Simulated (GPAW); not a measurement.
# VS2 (P-3m1): the V K absorption edge, part 2 of 2

What does one-electron theory with a core hole give for the V K edge of VS2 (P-3m1)?

GPAW 26.7.0; X-ray absorption from dipole matrix elements to empty bands, plane-wave PAW LDA.

So far. Step 2 (The field without a hole): The mesh shows no gap, so the system is treated as a metal and the core electron is put at the Fermi level (neutral cell).

### 4. Spectrum with XCH, V atom 1

The holes are 6.5 Å apart. In GPAW the data set carries the hole's charge, so charge=0 means a charged cell and charge=-1 a neutral one. The excited electron is kept in the cell, where it fills the lowest empty states and screens the hole. After the field has converged, empty bands are computed with the density fixed and the dipole matrix elements are summed.

The absorber has 6 S at 2.36 Å (octahedral, site symmetry -3m).

File xas.py:

```python
import numpy as np
from ase import Atoms
from ase.parallel import parprint, paropen
from gpaw import GPAW, PW, FermiDirac, Mixer, MixerDif, setup_paths
from gpaw.test import gen
setup_paths.insert(0, '.')
gen('V', name='fch1s', xcname='LDA', corehole=(1, 0, 1), write_xml=True)
from gpaw.mpi import world
world.barrier()

atoms = Atoms('V4S8',
    cell=[[3.26966523, 5.6632263, 0],
     [6.53933045, 0, 0],
     [-3.26966523, 0, -5.93307177]],
    scaled_positions=[[0, 0, 0],
     [0.5, 0, 0],
     [0.5, 0.5, 0],
     [0, 0.5, 0],
     [0.33333333, 0.713645, 0.76062333],
     [0.83333333, 0.713645, 0.76062333],
     [0.83333333, 0.213645, 0.76062333],
     [0.33333333, 0.213645, 0.76062333],
     [0.16666667, 0.786355, 0.23937667],
     [0.66666667, 0.786355, 0.23937667],
     [0.66666667, 0.286355, 0.23937667],
     [0.16666667, 0.286355, 0.23937667]],
    magmoms=[2.0, 2.0, -2.0, -2.0, 0.0, 0.0, 0.0, 0.0, 0.0, 0.0, 0.0, 0.0],
    pbc=True)
atoms.calc = calc = GPAW(legacy_gpaw=True, mode=PW(430, force_complex_dtype=True), xc='LDA', setups={0: 'fch1s'},
    kpts={'size': (3, 3, 3), 'gamma': True}, occupations=FermiDirac(0.1),
    charge=-1, mixer=MixerDif(0.05, 8, 50), maxiter=150,
    convergence={'density': 0.0001, 'eigenstates': 1e-6}, txt='scf.txt')
energy = atoms.get_potential_energy() + calc.get_reference_energy()
ef = calc.get_fermi_level()
out = dict(energy=energy, fermi=ef, forces=atoms.get_forces().tolist(), magmoms=atoms.get_magnetic_moments().tolist())
parprint(f'all-electron energy {energy:.4f} eV, Fermi level {ef:.4f} eV')
ev = np.array([[calc.get_eigenvalues(k, s) for k in range(len(calc.get_ibz_k_points()))] for s in range(calc.get_number_of_spins())])
out['homo'], out['lumo'], out['counts'] = ev[ev < ef].max(), ev[ev > ef].min(), sorted(set((ev < ef).sum((0, 2)).tolist()))
out['filled'] = (ev[:, 0] < ef).sum(1).tolist()

from ase.units import Ha
from gpaw.xas import dipole_matrix_elements
nb = int(calc.get_number_of_electrons() / 2) + 153
top, nb = nb, nb + 8 + nb // 12
nscf = calc.fixed_density(kpts={'size': (4, 4, 4), 'gamma': True}, nbands=nb,
    convergence={'bands': top, 'eigenstates': 5e-3}, maxiter=60, txt='nscf.txt')
cell = atoms.cell.array
ops = [cell.T @ U.T @ np.linalg.inv(cell.T) for U in nscf.wfs.kd.symmetry.op_scc]
E = np.arange(-6, 34, 0.1)
fwhm = np.interp(E, [4, 25], [1.01, 3.5])
Y, X, zero, highest = 0, 0, 1e9, 1e9
for spin in range(nscf.get_number_of_spins()):
    wfs = nscf.wfs
    mine = wfs.bd.get_slice()  # this rank's bands
    A = dipole_matrix_elements(wfs.setups[0])
    eps = np.zeros((wfs.kd.nibzkpts, nb))
    d = np.zeros((3, A.shape[1], wfs.kd.nibzkpts, nb), complex)
    for kpt in wfs.kpt_u:
        if kpt.s == spin and 0 in kpt.P_ani:
            eps[kpt.k, mine] = kpt.eps_n * Ha
            d[:, :, kpt.k, mine] = (kpt.weight * wfs.nspins / 2) ** 0.5 * np.inner(A, kpt.P_ani[0])
    world.sum(eps)
    world.sum(d)
    T = np.einsum('amkn,bmkn->abkn', d, d.conj()).real
    T = sum(np.einsum('ai,ijkn,bj->abkn', R, T, R) for R in ops) / len(ops)
    empty = eps > ef
    zero, highest = min(zero, eps[empty].min()), min(highest, eps[:, top - 1].min())
    lines = [(eps, T, empty)] if spin == 0 else lines + [(eps, T, empty)]
for eps, T, empty in lines:
    f = np.einsum('aakn->akn', T).reshape(3, -1)
    x = eps.ravel() - zero
    w = np.interp(x, E, fwhm) / 2.35482
    g = np.exp(-0.5 * ((E[:, None] - x) / w) ** 2) / (w * (2 * np.pi) ** 0.5)
    Y = Y + (f * empty.ravel()) @ g.T
    X = X + (f * ~empty.ravel()) @ g.T
out.update(E=E.round(2).tolist(), xas=Y.tolist(), xes=X.tolist(), zero=zero, valid=highest - zero, nk=len(eps), nb=nb)
for i in range(0, len(E), 10):
    parprint(f'{E[i]:7.2f}', *(f'{v:10.3e}' for v in Y[:, i]))
import json
with paropen('out.json', 'w') as f:
    json.dump(out, f)
```

Command:

```bash
> OMP_NUM_THREADS=1 mpirun -n 4 gpaw python xas.py
```

Numbers of over 12 decimals in the logs are rounded to 6 here.

The program printed:

```text
Input parameters:
  charge: -1
  convergence: {density: 0.0001,
                eigenstates: 1e-06}
  kpts: {gamma: True,
         size: (3, 3, 3)}
  maxiter: 150
  mixer: {backend: pulay,
          beta: 0.05,
          method: difference,
          nmaxold: 8,
          weight: 50}
  mode: {ecut: 430.0,
         force_complex_dtype: True,
         name: pw}
  occupations: {fixmagmom: False,
                name: fermi-dirac,
                width: 0.1}
  setups: {0: fch1s}

Initialize ...

[... PAW data sets ...]

Reference energy: -184183.735809  # eV

Spin-polarized calculation.
Initial magnetic moment: 0.000000

[... convergence settings ...]
Symmetries present (total): 2
  [... symmetry matrices ...]

27 k-points: 3 x 3 x 3 Monkhorst-Pack grid
14 k-points in the irreducible part of the Brillouin zone
       k-points in crystal coordinates                weights
   0:     0.00000000    0.00000000    0.00000000          1/27
   1:     0.00000000    0.00000000    0.33333333          2/27
   2:     0.00000000    0.33333333   -0.33333333          2/27
   3:     0.00000000    0.33333333    0.00000000          2/27
   4:     0.00000000    0.33333333    0.33333333          2/27
   5:     0.33333333   -0.33333333   -0.33333333          2/27
   6:     0.33333333   -0.33333333    0.00000000          2/27
   7:     0.33333333   -0.33333333    0.33333333          2/27
   8:     0.33333333    0.00000000   -0.33333333          2/27
   9:     0.33333333    0.00000000    0.00000000          2/27
          ...
  13:     0.33333333    0.33333333    0.33333333          2/27

Wave functions: Plane wave expansion
  Cutoff energy: 430.000 eV
  Number of coefficients (min, max): 4435, 4478
  Pulay-stress correction: 0.000000 eV/Ang^3 (de/decut=0.000000)
  Using FFTW library
  Wavefunction extrapolation:
    Improved wavefunction reuse through dual PAW basis

Occupation numbers: Fermi-Dirac:
  width: 0.1000  # eV

Eigensolver
   Davidson(niter=2)

Densities:
  Coarse grid: 32*32*35 grid
  Fine grid: 64*64*70 grid
  Total Charge: 0.000000

Density mixing:
  Method: difference
  Backend: pulay
  Linear mixing parameter: 0.05
  old densities: 8
  Width of damping distribution: 1.1
  Damping of long wavelength oscillations: 50

[... Hamiltonian set-up ...]
Number of atoms: 12
Number of atomic orbitals: 84
Number of bands in calculation: 65
Number of valence electrons: 101
Bands to converge: occupied

... initialized

Initializing position-dependent things.

Density initialized from atomic densities
Creating initial wave functions:
  65 bands from LCAO basis set

             V       V
       V       V S       S
            S       S

              S       S
        S       S

Atomic positions and initial magnetic moments

Positions:
   0 V      0.000000    0.000000    0.000000    ( 0.0000,  0.0000,  2.0000)
   1 V      1.634833    2.831613    0.000000    ( 0.0000,  0.0000,  2.0000)
   2 V      4.904498    2.831613    0.000000    ( 0.0000,  0.0000, -2.0000)
   3 V      3.269665    0.000000    0.000000    ( 0.0000,  0.0000, -2.0000)
   4 S      3.269665    1.887742   -4.512833    ( 0.0000,  0.0000,  0.0000)
   5 S      4.904498    4.719355   -4.512833    ( 0.0000,  0.0000,  0.0000)
   6 S      1.634833    4.719355   -4.512833    ( 0.0000,  0.0000,  0.0000)
   7 S     -0.000000    1.887742   -4.512833    ( 0.0000,  0.0000,  0.0000)
   8 S      4.904498    0.943871   -1.420239    ( 0.0000,  0.0000,  0.0000)
   9 S      6.539330    3.775484   -1.420239    ( 0.0000,  0.0000,  0.0000)
  10 S      3.269665    3.775484   -1.420239    ( 0.0000,  0.0000,  0.0000)
  11 S      1.634833    0.943871   -1.420239    ( 0.0000,  0.0000,  0.0000)

Unit cell:
           periodic     x           y           z      points  spacing
  1. axis:    yes    3.269665    5.663226    0.000000    32     0.1770
[...]
iter:  33  -122.676654c  -5.92  -4.26c   +0.0434
iter:  34  -122.676673c  -6.13c -4.43c   +0.0490

Converged after 34 iterations.

Dipole moment: (-0.000000, 0.000000, -0.000000) |e|*Ang

Total magnetic moment: (0.000000, 0.000000, 0.048970)
Local magnetic moments:
   0 V  ( 0.000000,  0.000000,  0.051607)
   1 V  ( 0.000000,  0.000000,  0.011751)
   2 V  ( 0.000000,  0.000000, -0.013066)
   3 V  ( 0.000000,  0.000000, -0.011559)
   4 S  ( 0.000000,  0.000000,  0.000616)
   5 S  ( 0.000000,  0.000000,  0.000524)
   6 S  ( 0.000000,  0.000000,  0.001292)
   7 S  ( 0.000000,  0.000000,  0.000400)
   8 S  ( 0.000000,  0.000000,  0.001292)
   9 S  ( 0.000000,  0.000000,  0.000400)
  10 S  ( 0.000000,  0.000000,  0.000616)
  11 S  ( 0.000000,  0.000000,  0.000524)

Energy contributions relative to reference atoms: (reference = -184183.735809)

Kinetic:        +26.311617
Potential:      -39.604491
External:        +0.000000
XC:            -109.791588
Entropy (-ST):   -0.350296
Local:           +0.582938
SIC:             +0.000000
--------------------------
Free energy:   -122.851821
Extrapolated:  -122.676673

Spin contamination: 1.030313 electrons
Showing only first 2 kpts
                      Up                     Down
 Kpt  Band  Eigenvalues  Occupancy  Eigenvalues  Occupancy
  0    48      5.10794    0.99683      5.11994    0.99642
  0    49      5.35492    0.96374      5.36000    0.96192
  0    50      5.36888    0.95853      5.37370    0.95657
  0    51      5.66436    0.54627      5.67198    0.52734

  1    48      5.07634    0.99768      5.08672    0.99743
  1    49      5.35820    0.96257      5.36347    0.96063
  1    50      5.36613    0.95961      5.36875    0.95858
  1    51      5.84198    0.16931      5.84153    0.16995

Fermi level: 5.68292

No gap
No difference between direct/indirect transitions

Forces in eV/Ang:
  0 V     0.00000    0.00000    0.00000
  1 V     0.00000    0.00000    0.00000
  2 V     0.00000    0.00000    0.00000
  3 V     0.00000    0.00000    0.00000
  4 S    -0.00003   -0.19288   -0.36829
  5 S     0.16914    0.10005   -0.37458
  6 S    -0.16882    0.09994   -0.37500
  7 S     0.00039   -0.00068   -0.20142
  8 S     0.16882   -0.09994    0.37500
  9 S    -0.00039    0.00068    0.20142
 10 S     0.00003    0.19288    0.36829
 11 S    -0.16914   -0.10005    0.37458
Scalar-relativistic atomic LDA calculation for V (Vanadium, Z=23)
Core hole in 1s state (1s occupation: 1.0)
600 radial gridpoints.
|------------------------------------------------|
|------------------------------------------------|
[... the atom generator's iteration count ...]

Energy contributions:
-------------------------
Kinetic:     +750.608739
XC:           -36.844539
Potential:  -1459.196966
-------------------------
Total:       -745.432766

state      eigenvalue         ekin         rmax
-----------------------------------------------
1s^1.0 :  -206.473911   263.557363        0.043
2s^2.0 :   -24.503819    48.632019        0.249
2p^6.0 :   -21.271079    48.400814        0.199
3s^2.0 :    -3.276604    10.610277        0.785
3p^6.0 :    -2.317330     9.448682        0.792
3d^3.0 :    -0.719610     6.168524        0.788
4s^2.0 :    -0.480533     1.482120        2.397
4p^0.0 :    -0.308007     1.047701        2.838
-----------------------------------------------
(units: Bohr and Hartree)

Generating PAW setup
Kinetic energy of the core from tauc = 654.938161
Cutoffs:
rc(s)=2.370
rc(p)=2.420
rc(d)=2.210
rc(vbar)=2.310
rc(comp)=2.240
rc(nct)=2.420

Kinetic energy of the core states: 651.226283
Charge: 1.0
Core electrons: 9.0
Valence electrons: 13.0
Pseudo-core charge: 0.000000
Shape function alpha=1.993
Pseudo-electron charge 3.988758
state    eigenvalue         norm
--------------------------------
3s(2) :    -3.276604     0.174624
4s(2) :    -0.480533     1.042241
3p(6) :    -2.317330     0.114792
4p(0) :    -0.308007     0.997174
3d(3) :    -0.719610     0.288758
*d    :     0.280390
--------------------------------

Diagonalizing with gridspacing h=0.050

state   all-electron     PAW
-------------------------------
3s:      -3.276604    -3.276952
3p:      -2.317330    -2.318136
3d:      -0.719610    -0.720213
*f:                   -0.024991
-------------------------------
all-electron energy -184306.4125 eV, Fermi level 5.6829 eV
  -6.00  4.205e-51  2.083e-51  4.154e-53
  -5.00  4.534e-38  2.332e-38  4.689e-40
  -4.00  2.160e-27  1.159e-27  2.390e-29
  -3.00  4.607e-19  2.607e-19  5.612e-21
  -2.00  4.552e-13  2.794e-13  6.433e-15
  -1.00  2.356e-09  1.680e-09  4.691e-11
  -0.00  1.292e-07  1.182e-07  6.126e-09
[...]
31.00  9.684e-07  9.681e-07  1.017e-06
  32.00  9.705e-07  9.684e-07  9.624e-07
  33.00  9.720e-07  9.706e-07  8.598e-07
```

The job ended after 5.2 min (4 MPI ranks of Intel Xeon Platinum 8488C (Sapphire Rapids), shared host; peak memory 0.91 GiB).

The V K spectrum, V atom 1, excited-electron core hole (neutral cell) (energy from the lowest empty level; intensity scaled to a mean of 1 over the first 20 eV; polarised curves are means over the symmetry-equivalent atoms):

```csv
E (eV),isotropic,ε ⊥ c,ε ∥ c
-2.0,0.00,0.00,0.00
-1.5,0.00,0.00,0.00
-1.0,0.00,0.00,0.00
-0.5,0.03,0.04,0.00
0.0,0.13,0.19,0.01
0.5,0.32,0.47,0.03
1.0,0.37,0.53,0.04
1.5,0.18,0.25,0.06
2.0,0.11,0.11,0.12
2.5,0.11,0.11,0.11
3.0,0.08,0.10,0.05
3.5,0.05,0.06,0.02
4.0,0.01,0.02,0.00
4.5,0.01,0.01,0.00
5.0,0.06,0.08,0.01
5.5,0.21,0.27,0.08
6.0,0.46,0.56,0.27
6.5,0.83,0.92,0.65
7.0,1.25,1.28,1.19
7.5,1.55,1.46,1.73
8.0,1.74,1.59,2.05
8.5,1.95,1.89,2.08
9.0,2.15,2.27,1.90
9.5,2.26,2.52,1.74
10.0,2.27,2.57,1.69
10.5,2.12,2.38,1.61
11.0,1.81,2.00,1.42
11.5,1.44,1.54,1.26
12.0,1.16,1.13,1.23
12.5,1.02,0.87,1.30
13.0,0.98,0.78,1.38
13.5,1.01,0.80,1.43
14.0,1.07,0.89,1.44
14.5,1.10,0.96,1.40
15.0,1.09,0.98,1.30
15.5,1.03,0.97,1.17
16.0,0.98,0.95,1.06
16.5,0.98,0.97,1.00
17.0,1.02,1.03,1.01
17.5,1.10,1.11,1.08
18.0,1.19,1.19,1.18
18.5,1.26,1.25,1.29
19.0,1.34,1.32,1.39
19.5,1.43,1.42,1.46
20.0,1.55,1.57,1.52
20.5,1.68,1.73,1.57
21.0,1.78,1.87,1.61
21.5,1.84,1.94,1.64
22.0,1.84,1.94,1.65
22.5,1.80,1.87,1.65
23.0,1.73,1.78,1.65
23.5,1.66,1.67,1.63
24.0,1.58,1.57,1.60
24.5,1.50,1.48,1.56
25.0,1.44,1.40,1.52
25.5,1.39,1.35,1.48
26.0,1.37,1.32,1.45
26.5,1.36,1.32,1.44
27.0,1.38,1.35,1.44
27.5,1.40,1.38,1.44
28.0,1.43,1.42,1.45
28.5,1.45,1.44,1.46
29.0,1.47,1.46,1.47
29.5,1.48,1.47,1.50
30.0,1.49,1.48,1.53
30.5,1.50,1.48,1.55
31.0,1.50,1.48,1.55
31.5,1.49,1.48,1.52
32.0,1.47,1.48,1.47
```

Main maxima below 30 eV (height): 0.8 eV (0.39), 9.8 eV (2.28), 14.6 eV (1.11) and 21.8 eV (1.85). A K edge sees empty p states. The first eV above the zero hold little dipole weight, as the lowest empty bands are of d character; the main edge, of 4p character, rises through 0.6 near 6 eV above the zero.

The total-energy difference is 5446.82 eV. The tabulated edge of the element is 5465 eV. The functional leaves an error in such absolute values: in the free atom LDA prices this hole 14.0 eV below PBE (computed apart), and PBE is itself good to a few eV.

### 5. Results

- absorber and edge: V K, atom 1 of the ground-state input (counted from 1)
- surroundings: 6 S at 2.36 Å (octahedral, site symmetry -3m)
- highest intensity below 24 eV: 9.8 eV above the zero, height 2.28
- photon energy of the zero (spin-polarised hole, raw): 5446.8 eV (LDA puts this hole about 14 eV below PBE, itself good to a few eV)

The V K edge of atom 1, with 6 S at 2.36 Å (octahedral, site symmetry -3m), has its highest intensity of the first 24 eV at 9.8 eV above the zero, near 5457 eV in photon energy (LDA puts this hole about 14 eV below PBE, itself good to a few eV), 2.3 times the mean level of the first 20 eV (Gaussian full width 1.01 eV up to 4 eV, rising linearly to 3.5 eV at 25 eV). At the V K edge of atom 1 polarisation matters most near 9.9 eV, where the curves differ by 0.9 on this scale. The strongest dipole feature below the main edge lies at 0.8 eV (height 0.39); the site has an inversion centre, so it comes from p states mixed with the neighbours' empty states, not from local p–d mixing. The hole lies in one spin channel, while the script sums the empty states of both and takes the lower zero; where the two channels are split, this blurs and shifts the curve. The unit cell's mesh shows no gap over 0.35 eV. That is right for a metallic compound; for a small-gap or correlated insulator it would be the fault of the functional or of the assumed magnetic order, and the hole would be screened too well. Quadrupole 1s→3d transitions, which feed the pre-edge, are not in the dipole spectrum. The starting moments shrank to 0.00 μB or less, so this is hardly a magnetic state. The mesh is coarse (0.31 Å⁻¹ between points), so small maxima may be mesh ripples. Lifetime broadening is put in by hand, and intensities beyond about 20 eV depend on it and on the partial waves. The structure is a computed Materials Project entry and may be a hypothetical form.

[Banner, clock and machine lines of the logs are left out without a mark of their own.]

[Logs are printed without paths, hosts, clocks, repeated set-up lines and the standing remarks that a program may print on its own settings, such as how far it seeks lower states.]

[Hosts, paths, dates, database ids (printed as entryN), source tags and the programs' standing remarks are cut or masked in the printed files.]

[Lists of maxima count a maximum above −3 eV only where it reaches 4 % of the highest in the window and stands out from its surroundings by 2 % of it (1.5 % where it reaches 55 %); shoulders and weaker maxima are passed over, and of the rest the first, up to two pre-edge ones and the few strongest are named.]
